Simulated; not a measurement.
# LiF (Fm-3m): Te_F, q = +1

Wanted: the geometry of Te_F at charge +1 in LiF (Fm-3m), and the states that it brings. We take a cell of 54 host atoms with 1 F taken out and 1 Te put in.

Main program and level: unnamed code; plane-wave PAW DFT, PBEsol; relaxation and single points of a defect supercell at fixed charge in a uniform background.

## (1) Starting point

The cell holds 54 atoms: 27 Li, 26 F and 1 Te. Its edges and angles: a = 8.499 Å, b = 8.499 Å, c = 8.499 Å, α = 60.0°, β = 60.0°, γ = 60.0°. It derives from LiF (space group Fm-3m). Nearest the centre at fractional (0.500, 0.500, 0.500): Te28 at 0.00 Å, Li29 at 2.00 Å, Li35 at 2.00 Å, Li51 at 2.00 Å, Li47 at 2.00 Å, Li45 at 2.00 Å, Li33 at 2.00 Å, F12 at 2.83 Å. The cell carries charge +1.

Screening for the image-charge correction: ε∞ = 2.09, ε0 = 9.46, from a response run on this crystal (DFPT, PBEsol) at that run's own cell.

The cell's shortest repeat is 8.5 Å.

## (2) Relaxing the atoms, PBEsol

Each atom starts 0.05 Å or so off its site in a random direction: a symmetric start keeps its symmetry, and would miss off-centre moves and Jahn–Teller distortions. Forces are taken at one point at (¼, ¼, ¼). The cell holds 1 electron fewer than the neutral one, with a uniform background that keeps it neutral on the whole.

A first try with fixed occupations did not converge (100 cycles in all, 23 s). This run has a Fermi–Dirac width of 0.01 eV.

File qp1.relax_smeared/input.yaml:

```yaml
crystal:
  lattice:
    - [0.0, 6.00988155, 6.00988155]
    - [6.00988155, 0.0, 6.00988155]
    - [6.00988155, 6.00988155, 0.0]
  atoms:
    - { symbol: Li, position: [0.0, 0.0, 0.0] }
    - { symbol: F, position: [0.16666667, 0.16666667, 0.16666667] }
    - { symbol: Li, position: [0.0, 0.0, 0.33333333] }
    - { symbol: F, position: [0.16666667, 0.16666667, 0.5] }
    - { symbol: Li, position: [0.0, 0.0, 0.66666667] }
    - { symbol: F, position: [0.16666667, 0.16666667, 0.83333333] }
    - { symbol: Li, position: [0.0, 0.33333333, 0.0] }
    - { symbol: F, position: [0.16666667, 0.5, 0.16666667] }
    - { symbol: Li, position: [0.0, 0.33333333, 0.33333333] }
    - { symbol: F, position: [0.16666667, 0.5, 0.5] }
    - { symbol: Li, position: [0.0, 0.33333333, 0.66666667] }
    - { symbol: F, position: [0.16666667, 0.5, 0.83333333] }
    - { symbol: Li, position: [0.0, 0.66666667, 0.0] }
    - { symbol: F, position: [0.16666667, 0.83333333, 0.16666667] }
    - { symbol: Li, position: [0.0, 0.66666667, 0.33333333] }
    - { symbol: F, position: [0.16666667, 0.83333333, 0.5] }
    - { symbol: Li, position: [0.0, 0.66666667, 0.66666667] }
    - { symbol: F, position: [0.16666667, 0.83333333, 0.83333333] }
    - { symbol: Li, position: [0.33333333, 0.0, 0.0] }
    - { symbol: F, position: [0.5, 0.16666667, 0.16666667] }
    - { symbol: Li, position: [0.33333333, 0.0, 0.33333333] }
    - { symbol: F, position: [0.5, 0.16666667, 0.5] }
    - { symbol: Li, position: [0.33333333, 0.0, 0.66666667] }
    - { symbol: F, position: [0.5, 0.16666667, 0.83333333] }
    - { symbol: Li, position: [0.33333333, 0.33333333, 0.0] }
    - { symbol: F, position: [0.5, 0.5, 0.16666667] }
    - { symbol: Li, position: [0.33333333, 0.33333333, 0.33333333] }
    - { symbol: Te, position: [0.5, 0.5, 0.5] }
    - { symbol: Li, position: [0.33333333, 0.33333333, 0.66666667] }
    - { symbol: F, position: [0.5, 0.5, 0.83333333] }
    - { symbol: Li, position: [0.33333333, 0.66666667, 0.0] }
    - { symbol: F, position: [0.5, 0.83333333, 0.16666667] }
    - { symbol: Li, position: [0.33333333, 0.66666667, 0.33333333] }
    - { symbol: F, position: [0.5, 0.83333333, 0.5] }
    - { symbol: Li, position: [0.33333333, 0.66666667, 0.66666667] }
    - { symbol: F, position: [0.5, 0.83333333, 0.83333333] }
    - { symbol: Li, position: [0.66666667, 0.0, 0.0] }
    - { symbol: F, position: [0.83333333, 0.16666667, 0.16666667] }
    - { symbol: Li, position: [0.66666667, 0.0, 0.33333333] }
    - { symbol: F, position: [0.83333333, 0.16666667, 0.5] }
    - { symbol: Li, position: [0.66666667, 0.0, 0.66666667] }
    - { symbol: F, position: [0.83333333, 0.16666667, 0.83333333] }
    - { symbol: Li, position: [0.66666667, 0.33333333, 0.0] }
    - { symbol: F, position: [0.83333333, 0.5, 0.16666667] }
    - { symbol: Li, position: [0.66666667, 0.33333333, 0.33333333] }
    - { symbol: F, position: [0.83333333, 0.5, 0.5] }
    - { symbol: Li, position: [0.66666667, 0.33333333, 0.66666667] }
    - { symbol: F, position: [0.83333333, 0.5, 0.83333333] }
    - { symbol: Li, position: [0.66666667, 0.66666667, 0.0] }
    - { symbol: F, position: [0.83333333, 0.83333333, 0.16666667] }
    - { symbol: Li, position: [0.66666667, 0.66666667, 0.33333333] }
    - { symbol: F, position: [0.83333333, 0.83333333, 0.5] }
    - { symbol: Li, position: [0.66666667, 0.66666667, 0.66666667] }
    - { symbol: F, position: [0.83333333, 0.83333333, 0.83333333] }
  host:
    repeats: [3, 3, 3]
    atoms:
      - { symbol: Li, position: [0.0, 0.0, 0.0] }
      - { symbol: F, position: [0.5, 0.5, 0.5] }
total_charge: 1
basis:
  ecutwfc: 420
  xc_grid: 2
hamiltonian:
  xc: pbesol
  pseudopotentials: { kind: paw, paw: { folder: soft_1 }, xc_functional: pbe }
kpoints:
  mp_grid: { grid: [1, 1, 1], shift: [0.25, 0.25, 0.25] }
scf:
  occupations: { method: fermi_dirac, width: 0.01 }
  max_iter: 100
output:
  forces: true
  charged_corrections:
    epsilon: 2.09
    static_epsilon: 9.46
    defect_position: [0.5, 0.5, 0.5]
relax:
  f_tol: 0.02
  max_steps: 80
  random_displacement: { amplitude: 0.05, seed: 4287 }
checkpoint:
  write: "../qp1.relax_smeared.run"
  compress: false
  write_wavefunctions: true
  write_every: 100000
```

Launch:

```sh
$ dft run input.yaml --threads 4 --pin off --max-ram 7536MiB --backend cpu --events-out ev --progress --plain --runs-dir out
```

Numbers of over 12 decimals in the logs are rounded to 6 here.

Output:

```text
[... repeated set-up lines and file paths are left out, and long positions are rounded to six places ...]
Engine: dft, aarch64-unknown-linux-gnu
Pseudopotentials: kind: paw
Pseudopotential: Li, paw, valence charge 3, recommended cutoff 420 eV (normal), soft_1/Li.paw
Pseudopotential: F, paw, valence charge 7, recommended cutoff 420 eV (normal), soft_1/F.paw
Pseudopotential: Te, paw, valence charge 16, recommended cutoff 420 eV (normal), soft_1/Te.paw
Functional definition: PBEsol
  exchange = pbesol_x
  correlation = pbesol_c
Crystal: 54 atoms, lattice volume = 434.138 Å³
Basis set: ecut = 420 eV, 8441 PW (Γ), exchange–correlation on 120×120×120 points (8 copies of the dense FFT grid, shifted against one another)
Bands: 193, of which v1, the nominal top of the filled ones, is band 139 counted from 1 (138 counted from 0)
Symmetry: 1 space group operations
k-points: 1
Non-local potential: Li, projectors of the file, l = 0: 3, l = 1: 2, l = 2: 1
Non-local potential: F, projectors of the file, l = 0: 2, l = 1: 2, l = 2: 1
Non-local potential: Te, projectors of the file, l = 0: 2, l = 1: 2, l = 2: 2, l = 3: 1
PAW form: soft (Blöchl's): semilocal exchange-correlation on the pseudo side does not see the compensation charge
PAW frozen core: F, regenerated for the run's functional, and the local potential with it (the file was generated under x = pbe(κ = 0.804, μ = 0.219515), c = pbe(β = 0.066725))
PAW frozen core: Te, regenerated for the run's functional, and the local potential with it (the file was generated under x = pbe(κ = 0.804, μ = 0.219515), c = pbe(β = 0.066725))
PAW one-centre angular grid: Li, 110 points (default); XC on 64 Gauss nodes
PAW one-centre angular grid: F, 110 points (default); XC on 64 Gauss nodes
PAW one-centre angular grid: Te, 590 points (default); XC on 64 Gauss nodes
Initial density: superposition of atomic densities (chi_scale 0.1, normalization cell, long waves 3 % of neutral atoms scaled as one to the charged cell's electrons (reshape's long-wave potential 1.03 eV rms, cloud 1.95 Å wide))
Initial wavefunctions: pseudopotential atomic-orbital guess
Functional: x = pbesol(κ = 0.804, μ = 0.123457), c = pbesol(β = 0.046)
SCF iter   1: F=—  HF=-33292.050975 eV  |F-HF|=—  |Δ(HF+E_count)|=         —  Δρ=1.06e-1  dr2=9.43e1  ethr=3.10e-3  ⟨swp⟩=10.0  Hψ=1161  notcnv=0  defer=11
preconditioner: auto → Resta (q_TF=auto, 2.533 Å⁻¹)  ε∞=3.1  [insulator: Δε(μ)=0.100 eV  Ē_g=18.006 eV  σ=0.010 eV  W_gap=0.99  n_scr=112 (ndim 8)  ℏωp=26.1 eV  f_vac=0.000  D(μ)=2.74/eV (n_scr^D=14)  ε∞_Penn≈3.1]
SCF iter   2: F=—  HF=-33270.068813 eV  |F-HF|=—  |Δ(HF+E_count)|=    2.20e1  Δρ=4.72e-2  dr2=1.44e1  ethr=3.10e-3  ⟨swp⟩=4.0  Hψ=346  notcnv=0  defer=49
SCF iter   3: F=—  HF=-33267.860244 eV  |F-HF|=—  |Δ(HF+E_count)|=    2.21e0  Δρ=2.69e-2  dr2=2.55e0  ethr=3.10e-3  ⟨swp⟩=3.0  Hψ=237  notcnv=0  defer=45
SCF iter   4: F=—  HF=-33267.802601 eV  |F-HF|=—  |Δ(HF+E_count)|=   5.76e-2  Δρ=1.88e-2  dr2=1.62e0  ethr=9.19e-4  ⟨swp⟩=2.0  Hψ=312  notcnv=0  defer=45
SCF iter   5: F=—  HF=-33267.695980 eV  |F-HF|=—  |Δ(HF+E_count)|=   1.07e-1  Δρ=2.25e-2  dr2=2.43e0  ethr=5.82e-4  ⟨swp⟩=2.0  Hψ=234  notcnv=0  defer=45
SCF iter   6: F=—  HF=-33267.574582 eV  |F-HF|=—  |Δ(HF+E_count)|=   1.21e-1  Δρ=7.54e-3  dr2=2.86e-1  ethr=5.82e-4  ⟨swp⟩=2.0  Hψ=223  notcnv=0  defer=45
SCF iter   7: F=—  HF=-33267.643856 eV  |F-HF|=—  |Δ(HF+E_count)|=   6.93e-2  Δρ=1.75e-2  dr2=1.47e0  ethr=1.03e-4  ⟨swp⟩=3.0  Hψ=241  notcnv=0  defer=45  recentre
SCF iter   8: F=—  HF=-33267.575560 eV  |F-HF|=—  |Δ(HF+E_count)|=   6.83e-2  Δρ=5.94e-3  dr2=1.67e-1  ethr=1.03e-4  ⟨swp⟩=3.0  Hψ=235  notcnv=0  defer=45
SCF iter   9: F=—  HF=-33267.661630 eV  |F-HF|=—  |Δ(HF+E_count)|=   8.61e-2  Δρ=1.44e-2  dr2=1.03e0  ethr=5.99e-5  ⟨swp⟩=3.0  Hψ=241  notcnv=0  defer=45  recentre
SCF iter  10: F=—  HF=-33267.625104 eV  |F-HF|=—  |Δ(HF+E_count)|=   3.65e-2  Δρ=1.26e-2  dr2=7.85e-1  ethr=5.99e-5  ⟨swp⟩=2.0  Hψ=151  notcnv=0  defer=45
SCF iter  11: F=—  HF=-33267.583956 eV  |F-HF|=—  |Δ(HF+E_count)|=   4.11e-2  Δρ=9.07e-3  dr2=4.14e-1  ethr=5.99e-5  ⟨swp⟩=2.0  Hψ=151  notcnv=0  defer=45
SCF iter  12: F=—  HF=-33267.577765 eV  |F-HF|=—  |Δ(HF+E_count)|=   6.19e-3  Δρ=7.59e-3  dr2=2.82e-1  ethr=5.99e-5  ⟨swp⟩=1.0  Hψ=222  notcnv=0  defer=45
SCF iter  13: F=—  HF=-33267.580981 eV  |F-HF|=—  |Δ(HF+E_count)|=   3.22e-3  Δρ=9.62e-3  dr2=4.60e-1  ethr=5.99e-5  ⟨swp⟩=2.0  Hψ=234  notcnv=0  defer=45
SCF iter  14: F=—  HF=-33267.569879 eV  |F-HF|=—  |Δ(HF+E_count)|=   1.11e-2  Δρ=1.74e-3  dr2=1.56e-2  ethr=5.99e-5  ⟨swp⟩=1.0  Hψ=148  notcnv=0  defer=45
SCF iter  15: F=—  HF=-33267.569675 eV  |F-HF|=—  |Δ(HF+E_count)|=   2.05e-4  Δρ=1.15e-3  dr2=6.96e-3  ethr=5.62e-6  ⟨swp⟩=2.0  Hψ=151  notcnv=0  defer=45
SCF iter  16: F=—  HF=-33267.570122 eV  |F-HF|=—  |Δ(HF+E_count)|=   4.47e-4  Δρ=1.45e-3  dr2=1.04e-2  ethr=2.50e-6  ⟨swp⟩=1.0  Hψ=148  notcnv=0  defer=45
SCF iter  17: F=—  HF=-33267.569866 eV  |F-HF|=—  |Δ(HF+E_count)|=   2.56e-4  Δρ=4.54e-4  dr2=1.10e-3  ethr=2.50e-6  ⟨swp⟩=1.0  Hψ=148  notcnv=0  defer=45
SCF iter  18: F=—  HF=-33267.569994 eV  |F-HF|=—  |Δ(HF+E_count)|=   1.29e-4  Δρ=1.23e-3  dr2=7.81e-3  ethr=3.95e-7  ⟨swp⟩=1.0  Hψ=148  notcnv=0  defer=45  recentre
SCF iter  19: F=—  HF=-33267.569841 eV  |F-HF|=—  |Δ(HF+E_count)|=   1.53e-4  Δρ=2.83e-4  dr2=3.65e-4  ethr=3.95e-7  ⟨swp⟩=1.0  Hψ=148  notcnv=0  defer=45
SCF iter  20: F=—  HF=-33267.569832 eV  |F-HF|=—  |Δ(HF+E_count)|=   9.79e-6  Δρ=9.95e-5  dr2=3.94e-5  ethr=1.31e-7  ⟨swp⟩=1.0  Hψ=148  notcnv=0  defer=45
SCF iter  21: F=—  HF=-33267.569829 eV  |F-HF|=—  |Δ(HF+E_count)|=   2.37e-6  Δρ=1.03e-4  dr2=5.50e-5  ethr=1.42e-8  ⟨swp⟩=1.0  Hψ=148  notcnv=0  defer=45
SCF iter  22: F=-33267.569821 eV  HF=-33267.569826 eV  |F-HF|=5.07e-6  |Δ(HF+E_count)|=   2.96e-6  Δρ=3.03e-5  dr2=6.26e-6  ethr=3.60e-9  ⟨swp⟩=3.0  Hψ=530  notcnv=0
SCF 1 converged in 22 iterations: F = -33267.569821 eV  dr2 = 6.26e-6
  greatest PAW one-centre occupation: 1.000 electrons in one spin orbital (limit 2), on the Li atom at site 28 (counted from 0), in its partial waves of l = 0
relax step   1: F+E_penalty+E_count = -33267.56982122 eV  Δ(F+E_penalty+E_count) = +0.000e0 eV  max|allowed force component| = 7.241e0 eV/Å  Δτ_max = 0.0000 Å  (22 SCF iters, dr2 threshold 1.00e-5 eV, accepted)
[... the SCF cycles and remarks between the steps are left out from here to the last step ...]
relax step   2: F+E_penalty+E_count = -33272.51968799 eV  Δ(F+E_penalty+E_count) = -4.950e0 eV  max|allowed force component| = 3.299e0 eV/Å  Δτ_max = 0.1951 Å  (19 SCF iters, dr2 threshold 1.00e-4 eV, accepted)
[...]
relax step  10: F+E_penalty+E_count = -33274.55573384 eV  Δ(F+E_penalty+E_count) = -4.760e-2 eV  max|allowed force component| = 2.914e-1 eV/Å  Δτ_max = 0.0753 Å  (12 SCF iters, dr2 threshold 1.54e-6 eV, accepted)
relax step  11: F+E_penalty+E_count = -33274.71218278 eV  Δ(F+E_penalty+E_count) = -1.564e-1 eV  max|allowed force component| = 3.139e-1 eV/Å  Δτ_max = 0.1798 Å  (6 SCF iters, dr2 threshold 8.49e-5 eV, accepted)
relax step  12: F+E_penalty+E_count = -33274.78989797 eV  Δ(F+E_penalty+E_count) = -7.772e-2 eV  max|allowed force component| = 2.380e-1 eV/Å  Δτ_max = 0.1955 Å  (6 SCF iters, dr2 threshold 9.85e-5 eV, accepted)
relax step  13: F+E_penalty+E_count = -33274.77830886 eV  Δ(F+E_penalty+E_count) = +1.159e-2 eV  max|allowed force component| = 2.737e-1 eV/Å  Δτ_max = 0.2000 Å  (6 SCF iters, dr2 threshold 3.26e-5 eV, rejected (line search))
relax step  14: F+E_penalty+E_count = -33274.85788359 eV  Δ(F+E_penalty+E_count) = -6.799e-2 eV  max|allowed force component| = 6.018e-2 eV/Å  Δτ_max = 0.0959 Å  (7 SCF iters, accepted)
relax step  15: F+E_penalty+E_count = -33274.87290995 eV  Δ(F+E_penalty+E_count) = -1.503e-2 eV  max|allowed force component| = 3.602e-2 eV/Å  Δτ_max = 0.1000 Å  (6 SCF iters, accepted)
relax step  16: F+E_penalty+E_count = -33274.87894631 eV  Δ(F+E_penalty+E_count) = -6.036e-3 eV  max|allowed force component| = 9.608e-2 eV/Å  Δτ_max = 0.1261 Å  (6 SCF iters, accepted)
relax step  17: F+E_penalty+E_count = -33274.88565736 eV  Δ(F+E_penalty+E_count) = -6.711e-3 eV  max|allowed force component| = 8.177e-2 eV/Å  Δτ_max = 0.1108 Å  (6 SCF iters, dr2 threshold 3.31e-6 eV, accepted)
relax step  18: F+E_penalty+E_count = -33274.89151232 eV  Δ(F+E_penalty+E_count) = -5.855e-3 eV  max|allowed force component| = 1.026e-2 eV/Å  Δτ_max = 0.0149 Å  (6 SCF iters, dr2 threshold 4.84e-6 eV, accepted)
iter 1 solved again at ethr=2.10e-11 eV; its pass at ethr=3.10e-3 eV (dr2=5.85e-8 eV) is discarded
SCF iter   1: F=—  HF=-33274.891545 eV  |F-HF|=—  |Δ(HF+E_count)|=         —  Δρ=3.90e-6  dr2=5.86e-8  ethr=2.10e-11  ⟨swp⟩=1.0  Hψ=536  notcnv=0  defer=45
iter 2 did not close the SCF: its close was put off for the readings that it lacked (scf_convergence_deferred on its scf_iter line)
SCF iter   2: F=-33274.891512 eV  HF=-33274.891512 eV  |F-HF|=1.27e-8  |Δ(HF+E_count)|=   3.25e-5  Δρ=1.67e-6  dr2=2.21e-8  ethr=2.10e-11  ⟨swp⟩=2.0  Hψ=287  notcnv=0  defer=45
iter 3 did not close the SCF: its close was put off for the readings that it lacked (scf_convergence_deferred on its scf_iter line)
SCF iter   3: F=-33274.891512 eV  HF=-33274.891512 eV  |F-HF|=3.11e-9  |Δ(HF+E_count)|=   3.75e-9  Δρ=6.85e-7  dr2=5.14e-9  ethr=7.95e-12  ⟨swp⟩=2.0  Hψ=197  notcnv=0  defer=45
iter 4 did not close the SCF: its close was put off for the readings that it lacked (scf_convergence_deferred on its scf_iter line)
SCF iter   4: F=-33274.891512 eV  HF=-33274.891512 eV  |F-HF|=1.09e-10  |Δ(HF+E_count)|=   1.73e-9  Δρ=2.79e-7  dr2=3.21e-10  ethr=1.85e-12  ⟨swp⟩=2.0  Hψ=228  notcnv=0  defer=45
iter 5 did not close the SCF: its close was put off for the readings that it lacked (scf_convergence_deferred on its scf_iter line)
SCF iter   5: F=-33274.891512 eV  HF=-33274.891512 eV  |F-HF|=2.18e-11  |Δ(HF+E_count)|=  2.91e-11  Δρ=1.23e-7  dr2=2.83e-11  ethr=1.00e-12  ⟨swp⟩=1.0  Hψ=148  notcnv=0  defer=45
SCF iter   6: F=-33274.891512 eV  HF=-33274.891512 eV  |F-HF|=0.00e0  |Δ(HF+E_count)|=  3.64e-11  Δρ=3.08e-8  dr2=2.20e-12  ethr=1.00e-12  ⟨swp⟩=1.0  Hψ=345  notcnv=0
SCF 19 converged in 6 iterations: F = -33274.891512 eV  dr2 = 2.20e-12
relax step  19: F+E_penalty+E_count = -33274.89151234 eV  Δ(F+E_penalty+E_count) = -2.090e-8 eV  max|allowed force component| = 1.026e-2 eV/Å  Δτ_max = 0.0000 Å  (6 SCF iters, accepted)
NSCF: frozen V_eff on 1 k-points
the band table was solved once a step of the walk had ended and its energy, with any forces and stress, was formed, with the checks that follow a solve (848 applications of the Hamiltonian). They found nothing against the state; [...]
SCF converged after 6 iterations
Free energy (F): -33274.891512 eV
Harris-Foulkes:  -33274.891512 eV  (|F-HF|=0.00e0)
Internal energy: -33274.891512 eV  (E = F + TS)
E sigma→0 (E₀):  -33274.891512 eV
Fermi energy:    6.232420 eV
--- Per-component energies (eV) ---
  E_band       = -3215.282351
  E_kinetic    = 5813.097365
  E_local      = -18256.435162  (includes V_loc(G=0)·N_el)
  E_nonlocal   = 1826.128007
  E_hartree    = 6569.550098
  E_xc         = -2362.684024
  E_vxc        = -2997.498698  (∫ρ·V_xc dr)
  E_paw        = -10361.970361  (= ΣΔE_a)
  E_vpaw       = -2739.699580  (= ΣTr[D̂ρ^β])
  E_aug_tail   = 0.025539  (compensation charges beyond the density's cutoff)
  E_ewald      = -16504.081295
  E_core_change = 1.478320  (= ΣΔE_core)
  E_smearing   = -0.000000  (= −TS)
  E_closure    = 0.000000  (closes the sum)
  E_deformation_potential = 16.627675  (in the stress; not in F)
  Σ components = -33274.891512   (vs F -33274.891512, Δ=0.00e0)
--- Forces (eV/Å), atoms counted from 1 ---
  atom   1  Li    -0.00026398    -0.00041066     0.00049173
  atom   2  F     -0.00008028    -0.00087673    -0.00122252
  [... 7 atoms left out ...]
  atom  10  F     -0.00085399    -0.00315314    -0.00134455
  [... 13 atoms left out ...]
  atom  24  F      0.00339284     0.00155733     0.00057263
  [... 3 atoms left out ...]
  atom  28  Te     0.00106005     0.00091628     0.00124923
  atom  29  Li    -0.00210231    -0.00036594     0.00939848
  [... 2 atoms left out ...]
  atom  32  F     -0.00235089    -0.00212267     0.00092632
  atom  33  Li     0.00159222     0.00447933     0.00190529
  [... 1 atom left out ...]
  atom  35  Li    -0.00449477    -0.00157662    -0.00142959
  [... 9 atoms left out ...]
  atom  45  Li     0.00516568     0.00290494     0.00038435
  [... 1 atom left out ...]
  atom  47  Li    -0.00340272    -0.00572637    -0.00266679
  [... 3 atoms left out ...]
  atom  51  Li     0.00083898     0.00072831    -0.01025549
  [... 3 atoms left out ...]
  max |Σ_I F_I| component: 2.04e-7 eV/Å
--- Charged-cell corrections in eV (Makov–Payne, q = +1.000 e, ε = 9.460) ---
  F (periodic)     = -33274.891512  (uncorrected; the corrections below are reported, never added to it)
  E_corr1          = +0.290309  (monopole, q²α_M/2εL)
  F Makov-Payne    = -33274.601203  (F + E_corr1; no measured alignment; for a localised charge, not one spread in a band: unchecked)
  no potential alignment in this run, which stands beside a crystal: run the host's input off dft write-host-input, and read the two finished runs by dft place-levels (neither reads a slab, a wire or a sheet, whose cell leaves a vacuum)
--- Band table (eV) ---
  k-point 0: bands = ["-38.6751", "-38.6725", "-38.5524", "-38.5457", [... 185 left out ...] "19.0291", "19.1943", "19.2646", "19.2834"]
--- Relaxed structure (19 steps of the walk, 17 accepted, 0 SCFs on fresh bases) ---
  F+E_penalty+E_count = -33274.89151234 eV   max|allowed force component| = 1.026e-2 eV/Å
  atoms:
    - { symbol: Li, position: [-0.000562, 0.000247, -0.000484] }
    - { symbol: F, position: [0.154400, 0.155182, 0.184955] }
    [... 7 atoms left out ...]
    - { symbol: F, position: [0.154301, 0.499583, 0.493788] }
    [... 13 atoms left out ...]
    - { symbol: F, position: [0.489558, 0.154919, 0.851551] }
    [... 3 atoms left out ...]
    - { symbol: Te, position: [0.499198, 0.499574, 0.500306] }
    - { symbol: Li, position: [0.301415, 0.302415, 0.722170] }
    [... 2 atoms left out ...]
    - { symbol: F, position: [0.508804, 0.844868, 0.148672] }
    - { symbol: Li, position: [0.308452, 0.659025, 0.296673] }
    [... 1 atom left out ...]
    - { symbol: Li, position: [0.341751, 0.692313, 0.701733] }
    [... 9 atoms left out ...]
    - { symbol: Li, position: [0.658136, 0.309262, 0.296479] }
    [... 1 atom left out ...]
    - { symbol: Li, position: [0.691701, 0.343044, 0.701711] }
    [... 3 atoms left out ...]
    - { symbol: Li, position: [0.696857, 0.697721, 0.279435] }
    [... 3 atoms left out ...]
```

Run time: 97 s. Hardware: 4 threads of Arm Neoverse V1, shared host; peak memory 0.85 GiB.

[end of part 1 of 2]

[Logs are printed without paths, hosts, clocks, repeated set-up lines and the standing remarks that a program may print on its own settings, such as how far it seeks lower states.]

[Hosts, paths, dates, database ids (printed as entryN), source tags and the programs' standing remarks are cut or masked in the printed files.]

[A defect's name tells the site on which it was built; relaxed atoms can leave that site.]

[For some hosts the program warned that the k-mesh of the response run may be too coarse for force constants and the static dielectric constant; such warnings are not shown here.]
